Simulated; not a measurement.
# GaGeTe (layers cut from the bulk crystal): G0W0 under other settings

A base run on GaGeTe (layers cut from the bulk crystal), then changed inputs.

Program: an electronic-structure code. Level of theory: G0W0 on PBE, plane waves, PAW; PAW set soft_1. Results are calculated unless marked as measured.

### 1. The starting structure

The cell holds 6 atoms: 2 Te, 2 Ga and 2 Ge. Its edges and angles: a = 4.072 Å, b = 4.072 Å, c = 39.700 Å, α = 90.0°, β = 90.0°, γ = 120.0°. It derives from GaGeTe. Vacuum lies along c.

The structure was relaxed with PBE-D3(BJ). The runs that relaxed it are not among those shown. Spin-orbit coupling is left out unless a step names it. The Coulomb interaction is cut off across the vacuum.

### 2. The base run: 6×6×1 mesh, 315 empty bands, screening to 39 eV, PAW set soft_1 files

G0W0 replaces the xc potential by the self-energy, built once from these orbitals. Only a window of levels is corrected, while the sums run over the empty bands that the input names. This step takes PAW set soft_1 files.

The input, input.yaml:

```yaml
crystal:
  lattice:
    - [4.0721207881, 0.0, 0.0]
    - [-2.0360603941, 3.5265600498, 0.0]
    - [0.0, 0.0, 39.7]
  atoms:
    - { symbol: Te, position: [0.8863649167, 0.7727298333, 0.396238935] }
    - { symbol: Ga, position: [0.21969825, 0.4393965, 0.4283536047] }
    - { symbol: Ge, position: [0.21969825, 0.4393965, 0.4898808998] }
    - { symbol: Ge, position: [0.5530315833, 0.1060631667, 0.5101191002] }
    - { symbol: Ga, position: [0.5530315833, 0.1060631667, 0.5716463953] }
    - { symbol: Te, position: [0.8863649167, 0.7727298333, 0.603761065] }
  periodic: [true, true, false]
kpoints:
  mp_grid: { grid: [6, 6, 1] }
hamiltonian:
  xc: pbe
  pseudopotentials: { kind: paw, paw: { folder: soft_1 } }
scf:
  occupations: { method: fixed }
gw:
  n_empty_bands: 315
  ecut_chi: 39.0
  qp_bands: [v2, c2]
  qp_kpoints: band_edges
  screening: { model: contour_deformation }
```

Launch:

```console
> dft run input.yaml --threads 4 --pin off --max-ram 17510MiB --backend cpu --events-out ev --progress --plain --runs-dir out
```

Numbers of over 12 decimals in the logs are rounded to 6 here.

The log of the run:

```text
Engine: dft, aarch64-unknown-linux-gnu
Pseudopotentials: kind: paw
Pseudopotential: Te, paw, valence charge 16, recommended cutoff 420 eV (normal), soft_1/Te.paw
Pseudopotential: Ga, paw, valence charge 13, recommended cutoff 420 eV (normal), soft_1/Ga.paw
Pseudopotential: Ge, paw, valence charge 14, recommended cutoff 420 eV (normal), soft_1/Ge.paw
Functional definition: PBE
  parameter kappa = 0.804
  parameter beta = 0.066725
  exchange = pbe_x(kappa = kappa, mu = beta*pi^2/3)
  correlation = pbe_c(beta = beta)
Crystal: 6 atoms, lattice volume = 570.115 Å³
Basis set: ecut = 420 eV, 11125 PW (Γ)
Bands: 52, of which v1, the nominal top of the filled ones, is band 43 counted from 1 (42 counted from 0)
Symmetry: 12 space group operations
Space group: P-3m1 (ITA 164), of the structure as read, at distance tolerance 8.3e-5 Å
k-points: 7 of 36
Non-local potential: Te, projectors of the file, l = 0: 2, l = 1: 2, l = 2: 2, l = 3: 1
Non-local potential: Ga, projectors of the file, l = 0: 2, l = 1: 2, l = 2: 3, l = 3: 1
Non-local potential: Ge, projectors of the file, l = 0: 2, l = 1: 2, l = 2: 3, l = 3: 1
PAW form: soft (Blöchl's): semilocal exchange-correlation on the pseudo side does not see the compensation charge
PAW one-centre angular grid: Te, 590 points (default); XC on 64 Gauss nodes
PAW one-centre angular grid: Ga, 590 points (default); XC on 64 Gauss nodes
PAW one-centre angular grid: Ge, 590 points (default); XC on 64 Gauss nodes
Initial density: superposition of atomic densities (neutral atoms: chi_scale 0, normalization atom)
Initial wavefunctions: pseudopotential atomic-orbital guess
Functional: x = pbe(κ = 0.804, μ = 0.219515), c = pbe(β = 0.066725)
iter 1 solved again at ethr=2.00e-3 eV; its pass at ethr=3.10e-3 eV (dr2=1.72e0 eV) is discarded
SCF iter   1: F=—  HF=-30117.762428 eV  |F-HF|=—  |Δ(HF+E_count)|=         —  Δρ=1.60e-2  dr2=1.72e0  ethr=2.00e-3  ⟨swp⟩=1.7  Hψ=1727  notcnv=0  defer=45
preconditioner: auto → Resta (q_TF=auto, 1.991 Å⁻¹)  ε∞=1.7  [insulator: Δε(μ)=0.521 eV  Ē_g=12.679 eV  n_scr=90 (ndim 8)  ℏωp=10.5 eV  f_vac=0.693  ε∞_Penn≈1.7  vacuum switching on, ρ_ref=1.2e-2 e/Å³]
SCF iter   2: F=—  HF=-30117.628657 eV  |F-HF|=—  |Δ(HF+E_count)|=   1.34e-1  Δρ=9.09e-3  dr2=8.16e-1  ethr=2.00e-3  ⟨swp⟩=4.0  Hψ=605  notcnv=0  defer=49
SCF iter   3: F=—  HF=-30117.633361 eV  |F-HF|=—  |Δ(HF+E_count)|=   4.70e-3  Δρ=5.43e-3  dr2=7.35e-1  ethr=9.49e-4  ⟨swp⟩=3.9  Hψ=543  notcnv=0  defer=49
SCF iter   4: F=—  HF=-30117.549345 eV  |F-HF|=—  |Δ(HF+E_count)|=   8.40e-2  Δρ=1.09e-3  dr2=1.17e-2  ethr=8.55e-4  ⟨swp⟩=3.7  Hψ=482  notcnv=0  defer=49
SCF iter   5: F=—  HF=-30117.551423 eV  |F-HF|=—  |Δ(HF+E_count)|=   2.08e-3  Δρ=5.42e-4  dr2=1.33e-3  ethr=1.36e-5  ⟨swp⟩=4.0  Hψ=813  notcnv=0  defer=49
[...]
E_nonlocal   = 379.886004
  E_hartree    = 155911.924200
  E_xc         = -513.269010
  E_vxc        = -443.684819  (∫ρ·V_xc dr)
  E_paw        = -17350.840175  (= ΣΔE_a)
  E_vpaw       = -2186.642312  (= ΣTr[D̂ρ^β])
  E_aug_tail   = -0.000189  (compensation charges beyond the density's cutoff)
  E_ewald      = 143082.842888
  E_smearing   = -0.000000  (= −TS)
  E_closure    = 0.000000  (closes the sum)
  Σ components = -30117.551854   (vs F -30117.551854, Δ=0.00e0)
--- Band table (eV; the first three rows and the last of 7) ---
  k-point 0: bands = [... 39 lower, -5.5443, -5.0673, -5.0673, -5.0620, -4.0901, -3.4631, -2.8406, -1.7535 (-1.7535°), ... 5 higher]
  k-point 1: bands = [... 39 lower, -6.1401, -5.9666, -5.4680, -5.1204, -3.0250, -2.6040, -2.2521, -1.6847, ... 5 higher]
  k-point 2: bands = [... 39 lower, -6.7222, -6.5999, -6.0895, -5.7698, -3.5756, -3.0833, -2.6437, -2.2405, ... 5 higher]
  k-point 6: bands = [... 39 lower, -6.9808, -6.9808, -6.8847, -6.5761, -2.8604, -2.8604, -1.6132, -1.2478, ... 5 higher]
  ° read free of the cell's end (the report's vacuum.weakly_bound_levels)
--- G₀W₀: contour deformation, 7 samples at zero and on the imaginary axis and 2 off it, 36 q-points, 315 empty bands' worth ---
  eigenvalues of the whole cell's RPA ε∞ on this k-mesh (on a slab, of 1 + 4πα/V) = 1.2579, 6.7932, 6.7932; static W/v taken at q = 0 is 0.317300
  gw.qp_kpoints: band_edges: 6 of 7 stored k-points solved, in 1 pass; an edge of the gap read off the rows below is read off those points alone
    valence top: of the k-points left out ik 5 came nearest to being solved in a further pass, in band 43 (counted from 1, as in the quasiparticle table): it holds the edge there only if its correction is more favourable than any solved in that band by at least 1.030 eV; those differ by 0.171 eV
    conduction bottom: of the k-points left out ik 5 came nearest to being solved in a further pass, in band 44 (counted from 1, as in the quasiparticle table): it holds the edge there only if its correction is more favourable than any solved in that band by at least 0.826 eV; those differ by 0.198 eV
    ik  band        ε_KS         Σx   Σc(E_QP)       V_xc       Z   E_QP_lin       E_QP  E_QP is
     0    42     -5.0673   -15.3832     1.2375   -14.0919  0.7275    -5.1213    -5.1211  root
     0    43     -5.0620   -14.4172     1.1420   -13.1803  0.7274    -5.1573    -5.1568  root
     0    44     -4.0901   -10.6597    -2.7957   -14.0943  0.7345    -3.4132    -3.4513  root
     0    45     -3.4631    -9.8495    -3.1122   -13.6148  0.7378    -2.7706    -2.8100  root
     1    42     -5.4680   -15.4120     1.3896   -13.9344  0.7235    -5.5564    -5.5561  root
     1    43     -5.1204   -14.8140     1.2739   -13.4370  0.7252    -5.2240    -5.2234  root
     1    44     -3.0250    -9.6660    -3.1098   -13.3836  0.7311    -2.3849    -2.4172  root
     1    45     -2.6040    -8.9939    -3.3303   -12.8509  0.7264    -2.0526    -2.0773  root
[...]
6    42     -6.8847   -15.1098     2.2171   -12.5814  0.6820    -7.2015    -7.1959  root
     6    43     -6.5761   -15.3623     2.1213   -12.9753  0.6966    -6.8468    -6.8417  root
     6    44     -2.8604    -8.1433    -3.2812   -11.8717  0.7307    -2.3987    -2.4132  root
     6    45     -2.8604    -8.1433    -3.2812   -11.8717  0.7307    -2.3987    -2.4132  root
[key lines of the parts left out:]
SCF converged after 10 iterations
Free energy (F): -30117.551854 eV
Fermi energy:    -5.061970 eV
```

It took 3.1 min on 4 threads of Arm Neoverse V1, shared host; peak memory 3 GiB; 12 min of CPU time.

Numbers from this step:

```yaml
bands_summed: 358
plane_waves_in_the_screening_matrix: 305
q_points_in_the_mesh: 36
g0w0_gap_on_the_mesh: 1.670 eV
k_of_the_valence_top: 0, 0, 0
k_of_the_conduction_bottom: 0, 0, 0
starting_gap_on_the_mesh: 0.9718 eV
z_at_the_valence_top: 0.7275
z_at_the_conduction_bottom: 0.7345
least_direct_g0w0_gap_on_the_computed_points: 1.670 eV
```

The gap on the mesh goes from 0.97 eV to 1.67 eV, a correction of +0.70 eV. Between the two edge states, bare exchange in place of the xc potential would open the gap by 4.73 eV, and correlation takes back 4.03 eV.

### 3. Variant: frequency model

Edit input.yaml of step 2 so:

```diff
@@ -25,2 +25,2 @@
   qp_kpoints: band_edges
-  screening: { model: contour_deformation }
+  screening: { model: godby_needs }
```

The log of the run:

```text
[...]
Crystal: 6 atoms, lattice volume = 570.115 Å³
Basis set: ecut = 420 eV, 11125 PW (Γ)
Bands: 52, of which v1, the nominal top of the filled ones, is band 43 counted from 1 (42 counted from 0)
Symmetry: 12 space group operations
[...]
k-points: 7 of 36
[...]
SCF iter  10: F=-30117.551854 eV  HF=-30117.551854 eV  |F-HF|=1.22e-8  |Δ(HF+E_count)|=   1.36e-7  Δρ=1.81e-6  dr2=1.91e-8  ethr=1.16e-10  ⟨swp⟩=20.0  Hψ=2104  notcnv=0
SCF 1 converged in 10 iterations: F = -30117.551854 eV  dr2 = 1.91e-8
[...]
NSCF: frozen V_eff on 7 k-points
G₀W₀ screening: q 1/7
[... further progress lines ...]
SCF converged after 10 iterations
Free energy (F): -30117.551854 eV
[...]
Internal energy: -30117.551854 eV  (E = F + TS)
E sigma→0 (E₀):  -30117.551854 eV
Fermi energy:    -5.061970 eV
[...]
--- Band table (eV; the first three rows and the last of 7) ---
  k-point 0: bands = [... 39 lower, -5.5443, -5.0673, -5.0673, -5.0620, -4.0901, -3.4631, -2.8406, -1.7535 (-1.7535°), ... 5 higher]
  k-point 1: bands = [... 39 lower, -6.1401, -5.9666, -5.4680, -5.1204, -3.0250, -2.6040, -2.2521, -1.6847, ... 5 higher]
  k-point 2: bands = [... 39 lower, -6.7222, -6.5999, -6.0895, -5.7698, -3.5756, -3.0833, -2.6437, -2.2405, ... 5 higher]
  k-point 6: bands = [... 39 lower, -6.9808, -6.9808, -6.8847, -6.5761, -2.8604, -2.8604, -1.6132, -1.2478, ... 5 higher]
  ° read free of the cell's end (the report's vacuum.weakly_bound_levels)
--- G₀W₀: ω_p = 28.2174 eV, 36 q-points, 315 empty bands' worth ---
[...]
GN-PPA: 1791862/3618979 pairs with Re ω̃² < 0 across q-mesh
[...]
0    42     -5.0673   -15.3832     1.2191   -14.0919  0.7812    -5.1396    -5.1396  root
     0    43     -5.0620   -14.4172     1.1093   -13.1803  0.7870    -5.1896    -5.1895  root
     0    44     -4.0901   -10.6597    -2.7441   -14.0943  0.7846    -3.3963    -3.3997  root
     0    45     -3.4631    -9.8495    -3.0566   -13.6148  0.7894    -2.7497    -2.7543  root
     1    42     -5.4680   -15.4120     1.3643   -13.9344  0.7802    -5.5814    -5.5813  root
     1    43     -5.1204   -14.8140     1.2428   -13.4370  0.7841    -5.2546    -5.2545  root
     1    44     -3.0250    -9.6660    -3.0654   -13.3836  0.7872    -2.3610    -2.3728  root
     1    45     -2.6040    -8.9939    -3.2912   -12.8509  0.7822    -2.0373    -2.0383  root
[...]
6    42     -6.8847   -15.1098     2.1211   -12.5814  0.7628    -7.2963    -7.2919  root
     6    43     -6.5761   -15.3623     2.0523   -12.9753  0.7661    -6.9133    -6.9108  root
     6    44     -2.8604    -8.1433    -3.2709   -11.8717  0.7881    -2.4015    -2.4029  root
     6    45     -2.8604    -8.1433    -3.2709   -11.8717  0.7881    -2.4015    -2.4029  root
```

It took 3.1 min on 4 threads; peak memory 3 GiB.

The G0W0 gap on the mesh is 1.740 eV.

Against the base:

```tsv
setting	base	variant
frequency model	contour deformation	plasmon pole
```

```tsv
quantity	variant	base
starting gap on the mesh	0.972	0.972
G0W0 gap on the mesh	1.740	1.670
least direct G0W0 gap on the computed points	1.740	1.670
Z at the valence top	0.781	0.728
Z at the conduction bottom	0.785	0.735
```

### 4. Summary of results

```json
{
  "base": "1.67 eV, 3.1 min",
  "frequency model": "1.74 eV, 3.1 min"
}
```

In words: Frequency model: the gap moves by +0.07 eV. All runs here use a coarse mesh and modest cutoffs; they test settings and are not final values. Mesh or cutoff lie under what a gap needs, so these runs test behaviour and cost; their gaps are not to be quoted. The mesh in the plane is coarse for a sheet; gap and any exciton binding can still move on denser ones. The many-body steps are scalar-relativistic: spin-orbit coupling is not in them.

[Paths, hosts, dates, memory and timing lines, banners, echoed tables and standing remarks are left out of the program output.]

[Logs are printed without paths, hosts, clocks, repeated set-up lines and the standing remarks that a program may print on its own settings, such as how far it seeks lower states.]

[Runs of the session that timed out or met a known fault of the program may be left out.]

[Cells called generated may have been cut or substituted from an entry of the Crystallography Open Database or the Materials Project.]

[Hosts, paths, dates, database ids (printed as entryN), source tags and the programs' standing remarks are cut or masked in the printed files.]
